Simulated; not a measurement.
## Cs2CdCl4: convergence and level of theory in optics

Aim: to see which settings the spectrum of Cs2CdCl4 depends on, and what each costs.

Main program and level: unnamed code; DFT, PBE, plane-wave PAW, default files, scalar-relativistic, independent-particle optical response without local fields.

## 1. Set-up

The structure is tetragonal, space group I4/mmm (No. 139). Conventional cell: a = 5.260 Å, b = 5.260 Å, c = 16.880 Å, α = 90.00°, β = 90.00°, γ = 90.00°. Nearest to Cs lie 9 Cl at 3.51 to 3.72 Å. Cd has 6 Cl at 2.52 to 2.63 Å nearest. Cl has 2 Cd at 2.63 Å and 4 Cs at 3.57 Å nearest. Nearest to Cl lie 1 Cd at 2.52 Å and 5 Cs at 3.51 to 3.72 Å. Farther neighbours and most contacts between anions are not listed.

## 2. Spectrum

The spectrum is a sum over vertical transitions between filled and empty bands at the fixed density, so many empty bands are needed.

The input, input.yaml:

```yaml
crystal:
  lattice:
    - [-2.63, 2.63, 8.44]
    - [2.63, -2.63, 8.44]
    - [2.63, 2.63, -8.44]
  atoms:
    - { symbol: Cs, position: [0.643, 0.643, 0.0] }
    - { symbol: Cs, position: [0.357, 0.357, 0.0] }
    - { symbol: Cd, position: [0.0, 0.0, 0.0] }
    - { symbol: Cl, position: [0.0, 0.5, 0.5] }
    - { symbol: Cl, position: [0.5, 0.0, 0.5] }
    - { symbol: Cl, position: [0.851, 0.851, 0.0] }
    - { symbol: Cl, position: [0.149, 0.149, 0.0] }
kpoints:
  mp_grid: { grid: [6, 6, 6] }
scf:
  occupations: { method: fixed }
hamiltonian:
  xc: pbe
  pseudopotentials: { kind: paw }
output:
  optics:
    e_range: [0, 25]
    de: 0.05
    sigma: 0.15
    nscf_kmesh: { grid: [8, 8, 8] }
    bands: { spectra_wanted_up_to: 22 }
```

On the command line:

```console
> dft run input.yaml --threads 4 --pin off --max-ram 8192MiB --backend cpu --events-out ev --progress --plain --runs-dir out
```

Numbers of over 12 decimals in the logs are rounded to 6 here.

The log of the run:

```text
[...]
Crystal: 7 atoms, lattice volume = 233.515 Å³
Basis set: ecut = 420 eV, 4589 PW (Γ), FFT grids on a1+a3, a2+a3, a3
Bands: 40, of which v1, the nominal top of the filled ones, is band 33 counted from 1 (32 counted from 0)
[...]
Space group: I4/mmm (ITA 139), of the structure as read, at distance tolerance 6.2e-5 Å
k-points: 30 of 216
[...]
preconditioner: auto → Resta (q_TF=auto, 2.210 Å⁻¹)  ε∞=3.1  [insulator: Δε(μ)=3.375 eV  Ē_g=12.702 eV  n_scr=32 (ndim 8)  ℏωp=18.5 eV  f_vac=0.125  ε∞_Penn≈3.1]
[...]
SCF 1 converged in 9 iterations: F = -23925.448053 eV  dr2 = 2.39e-12
[...]
SCF converged after 9 iterations
Free energy (F): -23925.448053 eV
[...]
Fermi energy:    2.861965 eV
[...]
(head of the table of spectra)
# eps_inf(xx yy zz) = 3.194121 3.194121 3.213776
# eps_inf_bands = all
# eps_inf_summed_bands(xx yy zz) = 3.163161 3.163161 3.182648
# eps_inf_completed(xx yy zz) = 3.194121 3.194121 3.213776
# k_sum = mesh_cells
# eps2_relative_error = 0.0017
# eps_inf_relative_error = 0.0037
# f_sum_n_eff(xx yy zz) = 47.613917 47.613917 47.580979 of n_electrons = 66.000000
# f_sum_n_eff_momentum_only(xx yy zz) = 52.463045 52.463045 52.584255
# n_bands = 141
# n_bands_set_by = photon_energy
# valid_up_to_ev = 29.449257
# evaluated_top_ev = 131.900000
# all_electron_strengths = true
# band_completion = completed
# lanczos_steps = 8
# wanted_up_to_ev = 22.000000
# change_inside_cells = 0.0003 (estimated)
```

The job ended after 4.2 min (4 threads of Arm Neoverse V1, shared host; peak memory 4.6 GiB).

Numbers from this step:

* electronic dielectric constant ε∞, mean over x, y and z (by symmetry where fewer were run): 3.201
* absorption onset, first axis (α over 10⁴ cm⁻¹, or the direct gap if that lies higher): 3.973 eV
* main peak of Im epsilon, first axis: 8.352 eV
* centre of weight of the strongest loss peak in the window: 20.51 eV
* least direct gap on the mesh: 3.973 eV
* bands summed: 141
* spectra valid up to: 29.45 eV
* program's estimate of the k-sum error in Im epsilon: 0.17 %
* electrons in the f-sum: 47.61

The Im ε has structure finer than the step of the table below, so its rows give means over 0.5 eV, whole bins alone (the curve runs from 0 to 25 eV). Peaks (eV: height): E ∥ x or y 6.30: 2.98, 8.35: 4.40, 12.25: 3.68, 13.75: 3.94; E ∥ z 6.25: 3.69, 7.75: 3.95, 12.30: 3.75, 13.20: 3.29.

The Im ε by photon energy; means over each step:

```csv
photon energy (eV),E ∥ x or y,E ∥ z
3.5,2.9e-4,7.5e-5
4.0,0.281,0.229
4.5,1.15,0.789
5.0,1.23,0.711
5.5,1.08,0.831
6.0,1.99,2.43
6.5,2.55,2.93
7.0,2.12,2.95
7.5,2.80,3.56
8.0,3.42,3.38
8.5,3.86,2.99
9.0,2.95,3.05
9.5,2.73,2.74
10.0,1.94,2.37
10.5,1.78,2.20
11.0,2.13,2.60
11.5,2.41,2.60
12.0,3.33,2.86
12.5,2.97,3.09
13.0,2.35,2.87
13.5,3.51,3.17
14.0,3.85,2.95
14.5,3.29,2.74
15.0,2.49,2.30
15.5,1.58,2.08
16.0,1.11,1.54
16.5,1.24,1.25
17.0,1.15,1.03
17.5,1.06,0.926
18.0,0.937,0.982
18.5,0.696,0.675
19.0,0.468,0.463
19.5,0.457,0.362
20.0,0.451,0.407
20.5,0.380,0.366
21.0,0.315,0.342
21.5,0.285,0.366
22.0,0.286,0.309
22.5,0.280,0.252
23.0,0.297,0.217
23.5,0.286,0.184
24.0,0.215,0.191
24.5,0.174,0.174
```

## 3. Line shape, Methfessel-Paxton

The broadening is typed; it stands in for lifetimes and for the finite mesh, and it sets peak heights.

input.yaml: that of step 2 with these lines changed.

```diff
@@ -24,3 +24,4 @@
     de: 0.05
-    sigma: 0.15
+    sigma: 0.1
+    scheme: methfessel_paxton
     nscf_kmesh: { grid: [8, 8, 8] }
```

The log of the run:

```text
[...]
Crystal: 7 atoms, lattice volume = 233.515 Å³
Basis set: ecut = 420 eV, 4589 PW (Γ), FFT grids on a1+a3, a2+a3, a3
Bands: 40, of which v1, the nominal top of the filled ones, is band 33 counted from 1 (32 counted from 0)
[...]
k-points: 30 of 216
[...]
SCF 1 converged in 9 iterations: F = -23925.448053 eV  dr2 = 2.39e-12
[...]
SCF converged after 9 iterations
Free energy (F): -23925.448053 eV
[...]
Fermi energy:    2.861965 eV
[...]
(head of the table of spectra)
# eps_inf(xx yy zz) = 3.193754 3.193754 3.213421
# eps_inf_bands = all
# eps_inf_summed_bands(xx yy zz) = 3.162794 3.162794 3.182293
# eps_inf_completed(xx yy zz) = 3.193754 3.193754 3.213421
# k_sum = mesh_cells
# eps2_relative_error = 0.0028
# eps_inf_relative_error = 0.0037
# f_sum_n_eff(xx yy zz) = 47.613917 47.613917 47.580979 of n_electrons = 66.000000
# f_sum_n_eff_momentum_only(xx yy zz) = 52.463045 52.463045 52.584255
# n_bands = 141
# n_bands_set_by = photon_energy
# valid_up_to_ev = 29.599257
# evaluated_top_ev = 131.650000
# all_electron_strengths = true
# band_completion = completed
# lanczos_steps = 8
# wanted_up_to_ev = 22.000000
# change_inside_cells = 0.0003 (estimated)
```

Wall time 4.2 min (4 threads); peak memory 4.6 GiB.

Numbers from this step:

| Property | Result |
| --- | --- |
| electronic dielectric constant ε∞, mean over x, y and z (by symmetry where fewer were run) | 3.200 |
| absorption onset, first axis (α over 10⁴ cm⁻¹, or the direct gap if that lies higher) | 3.977 eV |
| main peak of Im epsilon, first axis | 8.341 eV |
| spectra valid up to | 29.60 eV |
| program's estimate of the k-sum error in Im epsilon | 0.28 % |

The Im ε, E ∥ x or y has structure finer than the step of the table below, so its rows give means over 1 eV, whole bins alone (the curve runs from 0 to 25 eV). Peaks (eV: height): base run 6.3: 2.98, 8.3: 4.40, 12.2: 3.68, 13.8: 3.94; line shape, Methfessel-Paxton 6.3: 3.25, 7.8: 3.57, 8.3: 4.81, 12.3: 3.89, 14.2: 4.16.

The runs together, line E ∥ x or y. Table of Im ε, E ∥ x or y by photon energy; means over each step:

```csv
photon energy (eV),base run,"line shape, Methfessel-Paxton"
3,0,0
4,0.396,0.390
5,1.20,1.21
6,1.98,1.99
7,2.24,2.21
8,3.55,3.60
9,3.08,3.06
10,2.03,2.02
11,2.10,2.09
12,3.15,3.19
13,2.60,2.55
14,3.74,3.77
15,2.50,2.51
16,1.19,1.17
17,1.16,1.16
18,0.911,0.912
19,0.509,0.507
20,0.444,0.446
21,0.319,0.318
22,0.286,0.286
23,0.291,0.291
24,0.222,0.222
```

ε∞ stays at 3.20, the least direct gap stays at 3.97 eV, the onset hardly moves (3.973 to 3.977 eV) and the main peak hardly moves (8.352 to 8.341 eV), at about the same cost.

## 4. Sum at the mesh points, 7×7×7

How good is the plain sum over mesh points?

input.yaml: that of step 3 with these lines changed.

```diff
@@ -24,5 +24,5 @@
     de: 0.05
-    sigma: 0.1
-    scheme: methfessel_paxton
-    nscf_kmesh: { grid: [8, 8, 8] }
+    sigma: 0.15
+    nscf_kmesh: { grid: [7, 7, 7] }
+    kdotp_interpolation: "off"
     bands: { spectra_wanted_up_to: 22 }
```

The log of the run:

```text
[...]
Crystal: 7 atoms, lattice volume = 233.515 Å³
Basis set: ecut = 420 eV, 4589 PW (Γ), FFT grids on a1+a3, a2+a3, a3
Bands: 40, of which v1, the nominal top of the filled ones, is band 33 counted from 1 (32 counted from 0)
[...]
k-points: 30 of 216
[...]
SCF 1 converged in 9 iterations: F = -23925.448053 eV  dr2 = 2.39e-12
[...]
SCF converged after 9 iterations
Free energy (F): -23925.448053 eV
[...]
Fermi energy:    2.861965 eV
[...]
(head of the table of spectra)
# eps_inf(xx yy zz) = 3.194098 3.194098 3.213756
# eps_inf_bands = all
# eps_inf_summed_bands(xx yy zz) = 3.161623 3.161623 3.181258
# eps_inf_completed(xx yy zz) = 3.194098 3.194098 3.213756
# k_sum = mesh_points (output.optics.kdotp_interpolation: off)
# eps_inf_relative_error = 0.0049
# f_sum_n_eff(xx yy zz) = 47.290988 47.290988 47.286080 of n_electrons = 66.000000
# f_sum_n_eff_momentum_only(xx yy zz) = 52.223272 52.223272 52.330787
# n_bands = 138
# n_bands_set_by = photon_energy
# valid_up_to_ev = 28.665793
# evaluated_top_ev = 131.000000
# all_electron_strengths = true
# band_completion = completed
# lanczos_steps = 8
# wanted_up_to_ev = 22.000000
```

The job ended after 59 s (4 threads; peak memory 1.5 GiB; 3.9 min of CPU time).

This step gave:

```
electronic dielectric constant ε∞, mean over x, y and z (by symmetry where fewer were run) : 3.201
bands summed                                                                               : 138
spectra valid up to                                                                        : 28.67 eV
electrons in the f-sum                                                                     : 47.29
```

The sum runs over mesh points 0.24 Å⁻¹ apart with no interpolation, so peaks are partly noise of the mesh and static values carry its error.

The runs together, line E ∥ x or y. Table of Im ε, E ∥ x or y by photon energy; read off at these points:

```csv
photon energy (eV),base run,"sum at the mesh points, 7×7×7"
3.50,0,0
4.00,0.208,0.178
4.50,1.19,1.21
5.00,1.23,1.15
5.50,1.00,0.720
6.00,1.87,2.39
6.30,2.98,2.73
6.50,2.54,2.67
7.00,2.09,2.07
7.50,2.78,2.88
8.00,3.17,3.43
8.35,4.40,4.38
8.50,3.97,3.82
9.00,2.87,2.84
9.50,2.79,2.70
10.00,1.94,1.89
10.50,1.78,1.68
11.00,2.18,2.23
11.50,2.36,2.31
12.00,3.41,3.38
12.25,3.68,3.63
12.50,2.92,2.93
13.00,2.25,2.26
13.50,3.61,3.68
13.70,3.93,3.98
13.75,3.94,3.94
14.00,3.78,3.75
14.50,3.21,3.08
15.00,2.46,2.53
15.50,1.57,1.50
16.00,1.09,1.15
16.50,1.23,1.24
17.00,1.13,1.07
17.50,1.06,1.19
18.00,0.960,0.915
18.50,0.703,0.699
19.00,0.448,0.450
19.50,0.464,0.452
20.00,0.452,0.458
20.50,0.375,0.367
21.00,0.312,0.307
21.50,0.280,0.273
22.00,0.281,0.276
22.50,0.277,0.282
23.00,0.296,0.283
23.50,0.285,0.294
24.00,0.204,-
24.50,0.166,-
25.00,0.190,-
```

ε∞ stays at 3.20 and the least direct gap stays at 3.97 eV, in 24 % of the base run's time.

## 5. Spin-orbit coupling

Does spin-orbit coupling matter here? It needs spinor wave functions, so it costs several times more.

This step: DFT, PBE, plane-wave PAW, default files, with spin-orbit coupling, independent-particle optical response without local fields.

input.yaml, the sections that differ from step 4:

```yaml
hamiltonian:
  xc: pbe
  pseudopotentials: { kind: paw_fr }
magnetization:
  noncollinear: true
  spin_orbit: true
output:
  optics:
    e_range: [0, 15]
    de: 0.05
    sigma: 0.15
    nscf_kmesh: { grid: [8, 8, 8] }
    bands: { spectra_wanted_up_to: 15 }
# crystal, kpoints, scf: as in step 4
```

The log of the run:

```text
basis.fft_grid_basis auto: the FFT boxes are laid along the combinations [[1, 0, 1], [0, 1, 1], [0, 0, 1]] of the cell's own vectors, 5.260, 5.260 and 9.223 Å long. The dense box has 36×36×64 points. Along the cell's own vectors, as sized, it would have 64×64×64, 3.16 times as many. Of the 16 symmetry operations that the crystal satisfies within crystal.symmetry.tolerance (time reversal apart; of a slab, those that k [...]
Engine: dft, aarch64-unknown-linux-gnu
Pseudopotentials: kind: paw_fr
Pseudopotential: Cs, paw_fr, valence charge 9, recommended cutoff 420 eV (normal), Cs.paw#standard-fr
Pseudopotential: Cd, paw_fr, valence charge 20, recommended cutoff 420 eV (normal), Cd.paw#standard-fr
Pseudopotential: Cl, paw_fr, valence charge 7, recommended cutoff 420 eV (normal), Cl.paw#standard-fr
Functional definition: PBE
  parameter kappa = 0.804
  parameter beta = 0.066725
  exchange = pbe_x(kappa = kappa, mu = beta*pi^2/3)
  correlation = pbe_c(beta = beta)
non-collinear run that drives no moment, with spin-orbit: no starting moment large enough to seed its density (crystal.atoms[].spin), no starting occupations that ask for one, no magnetisation constraint and no magnetic field, so the semilocal B_xc is pinned to zero
Crystal: 7 atoms, lattice volume = 233.515 Å³
Basis set: ecut = 420 eV, 4589 PW (Γ), FFT grids on a1+a3, a2+a3, a3
Bands: 80, of which v1, the nominal top of the filled ones, is band 66 counted from 1 (65 counted from 0)
Symmetry: 16 space group operations + 16 with time reversal
Magnetic group: BNS 139.532 (UNI 1192), of the structure as read, at distance tolerance 6.2e-5 Å
k-points: 30 of 216
Projection manifold: j_resolved (fully-relativistic pseudo-atomic orbitals)
Non-local potential: Cs, projectors of the file, l = 0: 3, l = 1: 4, l = 2: 4, l = 3: 4
Non-local potential: Cd, projectors of the file, l = 0: 3, l = 1: 4, l = 2: 4, l = 3: 2
Non-local potential: Cl, projectors of the file, l = 0: 2, l = 1: 4, l = 2: 4
PAW form: soft (Blöchl's): semilocal exchange-correlation on the pseudo side does not see the compensation charge
PAW one-centre angular grid: Cs, 194 points (default); XC on 64 Gauss nodes
PAW one-centre angular grid: Cd, 590 points (default); XC on 64 Gauss nodes
PAW one-centre angular grid: Cl, 110 points (default); XC on 64 Gauss nodes
Initial density: superposition of atomic densities (chi_scale 0.1, normalization cell, long waves kept (reshape's long-wave potential 0.10 eV rms))
Initial wavefunctions: pseudopotential atomic-orbital guess
Functional: x = pbe(κ = 0.804, μ = 0.219515), c = pbe(β = 0.066725)
SCF iter   1: F=—  HF=-23939.324918 eV  |F-HF|=—  |Δ(HF+E_count)|=         —  Δρ=4.41e-2  dr2=6.77e0  dr2_m=0.00e0 (ungated)  ethr=3.10e-3  |M|=0.00e0 ∫|m|=0.00e0 μB  |m|>n=0.0e0 m-floor=0.0e0 τ_xc=0.0e0  β_m=0.30  ⟨swp⟩=7.4  Hψ=4725  notcnv=0  defer=296
preconditioner: auto → Resta (q_TF=auto, 2.210 Å⁻¹)  ε∞=3.3  [insulator: Δε(μ)=2.351 eV  Ē_g=11.714 eV  n_scr=32 (ndim 8)  ℏωp=17.9 eV  f_vac=0.048  ε∞_Penn≈3.3]
spin=Noncollinear: Resta preconditioning applied to the charge; magnetization (m_x, m_y, m_z) channels mix plain (no charge-response kernel on spin).
SCF iter   2: F=—  HF=-23937.640882 eV  |F-HF|=—  |Δ(HF+E_count)|=    1.68e0  Δρ=2.34e-2  dr2=2.44e0  dr2_m=0.00e0 (ungated)  ethr=3.10e-3  |M|=0.00e0 ∫|m|=0.00e0 μB  |m|>n=0.0e0 m-floor=0.0e0 τ_xc=0.0e0  β_m=0.49  ⟨swp⟩=2.7  Hψ=2131  notcnv=0  defer=296
SCF iter   3: F=—  HF=-23936.729557 eV  |F-HF|=—  |Δ(HF+E_count)|=   9.11e-1  Δρ=5.77e-3  dr2=1.96e-1  dr2_m=0.00e0 (ungated)  ethr=3.10e-3  |M|=0.00e0 ∫|m|=0.00e0 μB  |m|>n=0.0e0 m-floor=0.0e0 τ_xc=0.0e0  β_m=0.72  ⟨swp⟩=3.5  Hψ=2318  notcnv=0  defer=300
SCF iter   4: F=—  HF=-23936.671681 eV  |F-HF|=—  |Δ(HF+E_count)|=   5.79e-2  Δρ=1.43e-3  dr2=7.00e-3  dr2_m=0.00e0 (ungated)  ethr=2.97e-4  |M|=0.00e0 ∫|m|=0.00e0 μB  |m|>n=0.0e0 m-floor=0.0e0 τ_xc=0.0e0  β_m=0.84  ⟨swp⟩=3.9  Hψ=2435  notcnv=0  defer=298
SCF iter   5: F=—  HF=-23936.677247 eV  |F-HF|=—  |Δ(HF+E_count)|=   5.57e-3  Δρ=3.65e-4  dr2=4.37e-4  dr2_m=0.00e0 (ungated)  ethr=1.06e-5  |M|=0.00e0 ∫|m|=0.00e0 μB  |m|>n=0.0e0 m-floor=0.0e0 τ_xc=0.0e0  β_m=0.92  ⟨swp⟩=4.7  Hψ=2052  notcnv=0  defer=300
SCF iter   6: F=—  HF=-23936.678076 eV  |F-HF|=—  |Δ(HF+E_count)|=   8.28e-4  Δρ=6.28e-5  dr2=2.12e-5  dr2_m=0.00e0 (ungated)  ethr=6.62e-7  |M|=0.00e0 ∫|m|=0.00e0 μB  |m|>n=0.0e0 m-floor=0.0e0 τ_xc=0.0e0  β_m=0.96  ⟨swp⟩=3.1  Hψ=2012  notcnv=0  defer=300
SCF iter   7: F=—  HF=-23936.678116 eV  |F-HF|=—  |Δ(HF+E_count)|=   4.09e-5  Δρ=4.21e-5  dr2=3.88e-6  dr2_m=0.00e0 (ungated)  ethr=3.21e-8  |M|=0.00e0 ∫|m|=0.00e0 μB  |m|>n=0.0e0 m-floor=0.0e0 τ_xc=0.0e0  β_m=0.90  ⟨swp⟩=2.0  Hψ=1891  notcnv=0  defer=300
SCF iter   8: F=—  HF=-23936.678247 eV  |F-HF|=—  |Δ(HF+E_count)|=   1.30e-4  Δρ=7.82e-6  dr2=1.82e-7  dr2_m=0.00e0 (ungated)  ethr=5.87e-9  |M|=0.00e0 ∫|m|=0.00e0 μB  |m|>n=0.0e0 m-floor=0.0e0 τ_xc=0.0e0  β_m=0.95  ⟨swp⟩=2.0  Hψ=2176  notcnv=0  defer=300
SCF iter   9: F=—  HF=-23936.678247 eV  |F-HF|=—  |Δ(HF+E_count)|=   3.72e-7  Δρ=1.84e-6  dr2=6.90e-9  dr2_m=0.00e0 (ungated)  ethr=2.76e-10  |M|=0.00e0 ∫|m|=0.00e0 μB  |m|>n=0.0e0 m-floor=0.0e0 τ_xc=0.0e0  β_m=0.97  ⟨swp⟩=2.0  Hψ=1945  notcnv=0  defer=300
SCF iter  10: F=—  HF=-23936.678247 eV  |F-HF|=—  |Δ(HF+E_count)|=   1.06e-8  Δρ=6.08e-7  dr2=9.92e-10  dr2_m=0.00e0 (ungated)  ethr=1.05e-11  |M|=0.00e0 ∫|m|=0.00e0 μB  |m|>n=0.0e0 m-floor=0.0e0 τ_xc=0.0e0  β_m=0.88  ⟨swp⟩=2.0  Hψ=2067  notcnv=0  defer=300
SCF iter  11: F=—  HF=-23936.678247 eV  |F-HF|=—  |Δ(HF+E_count)|=  1.27e-10  Δρ=1.13e-7  dr2=3.26e-11  dr2_m=0.00e0 (ungated)  ethr=1.50e-12  |M|=0.00e0 ∫|m|=0.00e0 μB  |m|>n=0.0e0 m-floor=0.0e0 τ_xc=0.0e0  β_m=0.94  ⟨swp⟩=2.2  Hψ=1991  notcnv=0  defer=300
SCF iter  12: F=-23936.678247 eV  HF=-23936.678247 eV  |F-HF|=1.09e-11  |Δ(HF+E_count)|=  6.18e-11  Δρ=3.60e-8  dr2=3.58e-12  dr2_m=0.00e0 (ungated)  ethr=1.00e-12  |M|=0.00e0 ∫|m|=0.00e0 μB  |m|>n=0.0e0 m-floor=0.0e0 τ_xc=0.0e0  ⟨swp⟩=19.5  Hψ=7043  notcnv=0
SCF 1 converged in 12 iterations: F = -23936.678247 eV  dr2 = 3.58e-12
[...]
NSCF: frozen V_eff on 59 k-points
```

Wall time 38 min (4 threads); peak memory 5.7 GiB.

The run was cut off at the time limit after its SCF cycle had converged; no result of it is taken.

## 6. Cutoff, 600 eV

The geometry of step 2 again, with the cutoff changed.

A check of the basis size.

This step: DFT, PBE, plane-wave PAW, default files, scalar-relativistic, independent-particle optical response without local fields.

input.yaml, the sections that differ from step 5:

```yaml
hamiltonian:
  xc: pbe
  pseudopotentials: { kind: paw }
basis:
  ecutwfc: 600
output:
  optics:
    e_range: [0, 25]
    de: 0.05
    sigma: 0.15
    nscf_kmesh: { grid: [8, 8, 8] }
    bands: { spectra_wanted_up_to: 22 }
# crystal, kpoints, scf: as in step 5
# magnetization: removed
```

A higher cutoff as a rule lowers the total energy; the question is whether the property still moves.

The log of the run:

```text
[...]
Crystal: 7 atoms, lattice volume = 233.515 Å³
Basis set: ecut = 600 eV, 7841 PW (Γ), FFT grids on a1+a3, a2+a3, a3
Bands: 40, of which v1, the nominal top of the filled ones, is band 33 counted from 1 (32 counted from 0)
[...]
k-points: 30 of 216
[...]
SCF 1 converged in 9 iterations: F = -23925.451487 eV  dr2 = 3.49e-12
[...]
SCF converged after 9 iterations
Free energy (F): -23925.451487 eV
[...]
Fermi energy:    2.861356 eV
[...]
(head of the table of spectra)
# eps_inf(xx yy zz) = 3.193950 3.193950 3.213640
# eps_inf_bands = all
# eps_inf_summed_bands(xx yy zz) = 3.162940 3.162940 3.182467
# eps_inf_completed(xx yy zz) = 3.193950 3.193950 3.213640
# k_sum = mesh_cells
# eps2_relative_error = 0.0017
# eps_inf_relative_error = 0.0037
# f_sum_n_eff(xx yy zz) = 47.619446 47.619446 47.587196 of n_electrons = 66.000000
# f_sum_n_eff_momentum_only(xx yy zz) = 52.468509 52.468509 52.590198
# n_bands = 141
# n_bands_set_by = photon_energy
# valid_up_to_ev = 29.448414
# evaluated_top_ev = 131.900000
# all_electron_strengths = true
# band_completion = completed
# lanczos_steps = 9
# wanted_up_to_ev = 22.000000
# change_inside_cells = 0.0003 (estimated)
```

It took 6.7 min on 4 threads; peak memory 4.9 GiB.

Numbers from this step:

* absorption onset, first axis (α over 10⁴ cm⁻¹, or the direct gap if that lies higher): 3.973 eV
* main peak of Im epsilon, first axis: 8.352 eV
* bands summed: 141
* spectra valid up to: 29.45 eV
* program's estimate of the k-sum error in Im epsilon: 0.17 %
* electrons in the f-sum: 47.62

The runs together, line E ∥ x or y. Im ε, E ∥ x or y against photon energy; read off at these points:

```csv
photon energy (eV),base run,"cutoff, 600 eV"
3.0,0,0
4.0,0.208,0.207
5.0,1.23,1.23
6.0,1.87,1.87
6.3,2.98,2.98
7.0,2.09,2.09
8.0,3.17,3.17
8.4,4.35,4.35
9.0,2.87,2.87
10.0,1.94,1.94
11.0,2.18,2.18
12.0,3.41,3.41
12.2,3.65,3.65
13.0,2.25,2.25
13.8,3.93,3.93
14.0,3.78,3.78
15.0,2.46,2.46
16.0,1.09,1.09
17.0,1.13,1.13
18.0,0.960,0.960
19.0,0.448,0.447
20.0,0.452,0.452
21.0,0.312,0.312
22.0,0.281,0.281
23.0,0.296,-
24.0,0.204,-
25.0,0.190,-
```

ε∞ stays at 3.20, the least direct gap stays at 3.97 eV, the onset stays at 3.97 eV and the main peak stays at 8.35 eV, at 1.6 times the base run's time.

(Continued in part 2 of 2.)

[Logs are printed without paths, hosts, clocks, repeated set-up lines and the standing remarks that a program may print on its own settings, such as how far it seeks lower states.]

[Hosts, paths, dates, database ids (printed as entryN), source tags and the programs' standing remarks are cut or masked in the printed files.]
